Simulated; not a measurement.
# MgB2C2 (Pnnm): V_B, q = −1, part 3 of 3

Aim: the structure, spin and electronic states of V_B in MgB2C2 (Pnnm) with charge −1. The model is a cell of 80 host atoms with 1 B taken out.

Plane-wave PAW DFT, PBEsol; relaxation and single points of a defect supercell at fixed charge in a uniform background.

So far. Step 3 (Levels and charges at this geometry): Under PBEsol at the first k-point of a 2×2×2 shifted mesh, the highest filled state is spin up, spread over 14 of 79 atoms, and the lowest empty one, 0.37 eV above it, is spin down, spread over 15 of 79 atoms.

**4. One more run at this charge**

Level of this step: plane-wave PAW DFT, PBEsol; relaxation of a defect supercell at fixed charge, one choice changed.

The first relaxation is repeated from another random start, with a change in its input.

File qm1_M2.try0/input.yaml:

```yaml
crystal:
  lattice:
    - [4.61704896, 7.1710112, 0.0]
    - [-4.61704896, 7.1710112, 0.0]
    - [0.0, 0.0, 2.76589616]
  atoms:
    - { symbol: Mg, position: [0.0, 0.5, 0.5] }
    - { symbol: Mg, position: [0.5, 0.0, 0.5] }
    - { symbol: Mg, position: [0.0, 0.0, 0.0] }
    - { symbol: Mg, position: [0.5, 0.5, 0.0] }
    - { symbol: B, position: [0.30686491, 0.42274145, 0.5] }
    - { symbol: B, position: [0.80686491, 0.92274145, 0.5] }
    - { symbol: B, position: [0.19313509, 0.07725855, 0.5] }
    - { symbol: B, position: [0.69313509, 0.57725855, 0.5] }
    - { symbol: B, position: [0.42274145, 0.80686491, 0.0] }
    - { symbol: B, position: [0.92274145, 0.30686491, 0.0] }
    - { symbol: B, position: [0.07725855, 0.69313509, 0.0] }
    - { symbol: B, position: [0.57725855, 0.19313509, 0.0] }
    - { symbol: C, position: [0.00257364, 0.21824658, 0.5] }
    - { symbol: C, position: [0.50257364, 0.71824658, 0.5] }
    - { symbol: C, position: [0.49742636, 0.28175342, 0.5] }
    - { symbol: C, position: [0.99742636, 0.78175342, 0.5] }
    - { symbol: C, position: [0.21824658, 0.50257364, 0.0] }
    - { symbol: C, position: [0.71824658, 0.00257364, 0.0] }
    - { symbol: C, position: [0.28175342, 0.99742636, 0.0] }
    - { symbol: C, position: [0.78175342, 0.49742636, 0.0] }
  supercell: [1, 1, 4]
  defects: [{ vacancy: 48 }]
total_charge: -1
basis:
  ecutwfc: 420
  xc_grid: 2
hamiltonian:
  xc: pbesol
kpoints:
  mp_grid: { grid: [1, 1, 1] }
magnetization:
  spin_polarized: true
  initial_magnetization: 2
  spin_locking: { lock_magnetization: hard }
scf:
  occupations: { method: fixed }
  max_iter: 60
output:
  forces: true
  charged_corrections:
    epsilon: [10.49, 6.47, 9.37]
    static_epsilon: [15.98, 10.31, 13.23]
    defect_position: [0.423087, 0.806538, 0.5]
relax:
  f_tol: 0.02
  max_steps: 40
  random_displacement: { amplitude: 0.3, seed: 3707 }
```

Launch:

```bash
> dft run input.yaml --threads 4 --pin off --max-ram 6594MiB --backend cpu --events-out ev --progress --plain --runs-dir out
```

Numbers of over 12 decimals in the logs are rounded to 6 here.

The program printed:

```text
[...]
Crystal: 79 atoms, lattice volume = 732.606 Å³
Basis set: ecut = 420 eV, 14317 PW (Γ), exchange–correlation on 120×120×150 points (8 copies of the dense FFT grid, shifted against one another)
Bands: 271, of which v1, the nominal top of the filled ones, is band 191 counted from 1 (190 counted from 0)
Symmetry: 1 space group operations
k-points: 1
[...]
Starting moments: Σ|m| = 2 μB on 79 of 79 sites
[...]
SCF iter   1: F=—  HF=-43172.720682 eV  |F-HF|=—  |Δ(HF+E_count)|=         —  Δρ=7.56e-2 (↑7.41e-2 ↓7.56e-2)  dr2=2.00e2  dr2_m=7.04e-2  M=2.000 μB ∫|m|=2.003 μB  β_m=0.30  ethr=3.10e-3  ⟨swp⟩=4.0  Hψ=1660  notcnv=0  defer=150
[...]
SCF iter  16: F=-43110.364835 eV  HF=-43110.364836 eV  |F-HF|=9.30e-8  |Δ(HF+E_count)|=   1.09e-7  Δρ=2.29e-6 (↑1.93e-6 ↓2.29e-6)  dr2=1.42e-7  dr2_m=1.58e-8  M=2.000 μB ∫|m|=2.284 μB  ethr=2.32e-10  ⟨swp⟩=2.5  Hψ=799  notcnv=0
SCF 1 converged in 16 iterations: F = -43110.364835 eV  dr2 = 1.42e-7
[...]
relax step   1: F+E_penalty+E_count = -43110.36483543 eV  Δ(F+E_penalty+E_count) = +0.000e0 eV  max|allowed force component| = 4.488e1 eV/Å  Δτ_max = 0.0000 Å  (16 SCF iters, dr2 threshold 1.00e-5 eV, accepted)
[...]
relax step   2: F+E_penalty+E_count = -43186.97434137 eV  Δ(F+E_penalty+E_count) = -7.661e1 eV  max|allowed force component| = 1.074e1 eV/Å  Δτ_max = 0.1995 Å  (13 SCF iters, dr2 threshold 1.00e-4 eV, accepted)
[...]
relax step   5: F+E_penalty+E_count = -43218.60751284 eV  Δ(F+E_penalty+E_count) = -8.451e-1 eV  max|allowed force component| = 8.630e-1 eV/Å  Δτ_max = 0.1949 Å  (6 SCF iters, dr2 threshold 1.00e-4 eV, accepted)
[...]
relax step  10: F+E_penalty+E_count = -43218.72715887 eV  Δ(F+E_penalty+E_count) = -5.636e-4 eV  max|allowed force component| = 2.060e-2 eV/Å  Δτ_max = 0.0316 Å  (6 SCF iters, accepted)
[...]
relax step  15: F+E_penalty+E_count = -43218.98957359 eV  Δ(F+E_penalty+E_count) = -7.784e-2 eV  max|allowed force component| = 3.810e-1 eV/Å  Δτ_max = 0.1944 Å  (5 SCF iters, dr2 threshold 1.00e-4 eV, accepted)
[...]
relax step  19: F+E_penalty+E_count = -43219.04245808 eV  Δ(F+E_penalty+E_count) = -5.343e-8 eV  max|allowed force component| = 1.667e-2 eV/Å  Δτ_max = 0.0000 Å  (3 SCF iters, accepted)
NSCF: frozen V_eff on 1 k-points
[...]
SCF converged after 3 iterations
Magnetization: 2.0000 μB (192.0000 up, 190.0000 down)
Absolute magnetization: 2.1668 μB (∫|ρ↑−ρ↓|, with the PAW one-centre terms)
[...]
Per-site moments (μB) at R_I (Å): [(0.00146665, 0.942673), (0.000455919, 0.943717), (0.00174955, 0.946240), [... 76 left out ...]
Free energy (F): -43219.042458 eV
[...]
Internal energy: -43219.042458 eV  (E = F + TS)
E sigma→0 (E₀):  -43219.042458 eV
Fermi energy:    8.372997 (↑ 8.372997, ↓ 7.649598) eV
[...]
--- Forces (eV/Å), atoms counted from 1 ---
  atom   1  Mg     0.00236931     0.00381379     0.00118918
  atom   2  Mg     0.00257275     0.00434453     0.00019737
  [... 19 atoms left out ...]
  atom  22  Mg     0.00006193     0.00835954     0.00028189
  [... 4 atoms left out ...]
  atom  27  B      0.00644285     0.00607690     0.00407235
  atom  28  B     -0.00307401    -0.00315317     0.00749561
  [... 5 atoms left out ...]
  atom  34  C      0.00530352    -0.00736000     0.00275138
  [... 7 atoms left out ...]
  atom  42  Mg     0.00225478     0.00697644     0.00092351
  [... 1 atom left out ...]
  atom  44  Mg     0.00822150     0.01457712     0.00097931
  [... 2 atoms left out ...]
  atom  47  B      0.00796517     0.00610418    -0.00309543
  atom  48  B     -0.00426660    -0.00275749    -0.00763530
  [... 4 atoms left out ...]
  atom  53  C      0.00328797    -0.00836642    -0.00289542
  [... 4 atoms left out ...]
  atom  58  C     -0.00898416     0.01202808     0.00011446
  [... 21 atoms left out ...]
  max |Σ_I F_I| component: 4.46e-5 eV/Å
[...]
--- Band table (eV) ---
[...]
--- Relaxed structure (19 steps of the walk, 19 accepted, 0 SCFs on fresh bases) ---
  F+E_penalty+E_count = -43219.04245808 eV   max|allowed force component| = 1.667e-2 eV/Å
  atoms:
    - { symbol: Mg, position: [0.002638, 0.500119, 0.122653] }
    - { symbol: Mg, position: [0.496130, 0.000713, 0.123263] }
[...]
- { symbol: Mg, position: [0.499432, -0.017645, 0.377009] }
[...]
- { symbol: B, position: [0.193071, 0.076008, 0.372591] }
    - { symbol: B, position: [0.700110, 0.579275, 0.374419] }
[...]
- { symbol: C, position: [0.516899, 0.709126, 0.356758] }
[...]
- { symbol: Mg, position: [0.499364, -0.017499, 0.618538] }
    [... 1 atom left out ...]
    - { symbol: Mg, position: [0.345815, 0.719662, 0.497774] }
    [... 2 atoms left out ...]
    - { symbol: B, position: [0.193068, 0.076002, 0.622949] }
    - { symbol: B, position: [0.700137, 0.579278, 0.621125] }
    [... 4 atoms left out ...]
    - { symbol: C, position: [0.516945, 0.709149, 0.638777] }
    [... 4 atoms left out ...]
    - { symbol: C, position: [0.277111, 1.013567, 0.497770] }
    [... 21 atoms left out ...]
```

Run time: 2.4 min. Hardware: 4 threads of Arm Neoverse V2, shared host; peak memory 1.3 GiB; 9.3 min of CPU time.

The change under test: another random start. Keys that steer the run, such as step limits, occupations and the start, can differ too, as the input shows.

Relaxation path:

```tsv
step	energy less that of the first step (eV)	largest force component (eV/Å)
1	0.0000	44.8751
2	-76.6095	10.7386
3	-101.4244	4.2474
4	-107.3976	1.4032
5	-108.2427	0.8630
6	-108.3365	0.2116
7	-108.3505	0.2529
8	-108.3602	0.0619
9	-108.3618	0.0193
10	-108.3623	0.0206
11	-108.3706	0.0904
12	-108.4043	0.2068
13	-108.4658	0.2868
14	-108.5469	0.3583
15	-108.6247	0.3810
16	-108.6383	0.5891
17	-108.6730	0.1265
18	-108.6776	0.0167
19	-108.6776	0.0167
```

The atoms that moved most (Å, from the sites as typed, ahead of the random displacement, the mean shift of all atoms taken out):

```tsv
atom	dx	dy	dz	length
Mg44	-1.705	0.467	0.000	1.768
C34	0.129	0.035	-0.177	0.222
C53	0.129	0.035	0.177	0.222
Mg63	0.165	0.005	-0.119	0.204
Mg24	0.165	0.005	0.119	0.203
Mg22	0.100	-0.133	0.047	0.173
Mg42	0.099	-0.133	-0.047	0.172
Mg43	-0.163	-0.039	0.000	0.168
```

With the change (another random start) the relaxation ends 0.000 eV above the first, level with it.

From the caveats of place-levels on the PBEsol run of this state at a 2×2×2 shifted mesh, each cut to its opening words:

- charge −1 (2 μB): how wide its charge is, is not read beside other atoms or cores, and a band state would take no correction
- charge −1 (2 μB): its alignment with the host at atomic sites is doubtful: the mean over the far sites moves by +0.0678 eV from their farther parts to their nearer, more than [...]
- charge −1 (2 μB): the host's ions (past the first shell or, of a walk that freed a part, those that it held) aren't shown at rest: they stand up to 0.193 Å off their sites, 2.02 [...]
- charge −1 (2 μB): its displacements don't fall off away from the defect: farther atoms stand 0.041 Å off the host's places

The relaxation ends 1376 meV an atom lower than the displaced start, with a largest force component of 0.017 eV/Å.

**5. What came out**

| Property | Result |
| --- | --- |
| charge | −1 |
| total moment | 2.00 μB, locked in the input |
| energy gained in the first finished relaxation of this state as set up | 7.31 eV, from the randomly displaced start |
| largest displacement from the ideal sites | 1.77 Å |
| atoms nearest to the centre | Mg 1.18, C 1.66, C 1.81, C 1.81, Mg 2.29, Mg 2.29 Å |
| correction by place-levels, image charge and alignment (PBEsol) | 0.24 eV |
| highest filled state at the first k-point | spin up, spread over 14 of 79 atoms |
| lowest empty state at the first k-point | 0.37 eV above it, spin down, spread over 15 of 79 atoms |

At charge −1 the cell relaxes by 7.31 eV from its start (a figure that depends in part on that start) in its first finished relaxation; after the last one (PBEsol) atoms stand up to 1.77 Å from the ideal sites; at the first k-point the highest filled state is spread over 14 of 79 atoms and the lowest empty one lies 0.37 eV above it. place-levels (PBEsol) holds charge −1 at 2 μB (lowest) and 0 μB (0.59 eV over the lowest), and puts (0/−1) at 0.12 eV and (−1/−2) at 1.74 eV (no change of the lowest state) above the valence top, with a gap of 1.27 eV. The energy fell by 7.311 eV from the randomly displaced start; against the sites as typed, Mg44 ends farthest off, by 1.77 Å, once the mean shift is taken out. With the change (another random start) the relaxation ends 0.000 eV above the first, level with it. Limits: the images are only 8.5 Å apart; PBEsol makes the gap too small and tends to spread out bound carriers; force components of up to 0.31 eV/Å remain in a run at the final settings.

[Logs are printed without paths, hosts, clocks, repeated set-up lines and the standing remarks that a program may print on its own settings, such as how far it seeks lower states.]

[Hosts, paths, dates, database ids (printed as entryN), source tags and the programs' standing remarks are cut or masked in the printed files.]

[A defect's name tells the site on which it was built; relaxed atoms can leave that site.]

[For some hosts the program warned that the k-mesh of the response run may be too coarse for force constants and the static dielectric constant; such warnings are not shown here.]
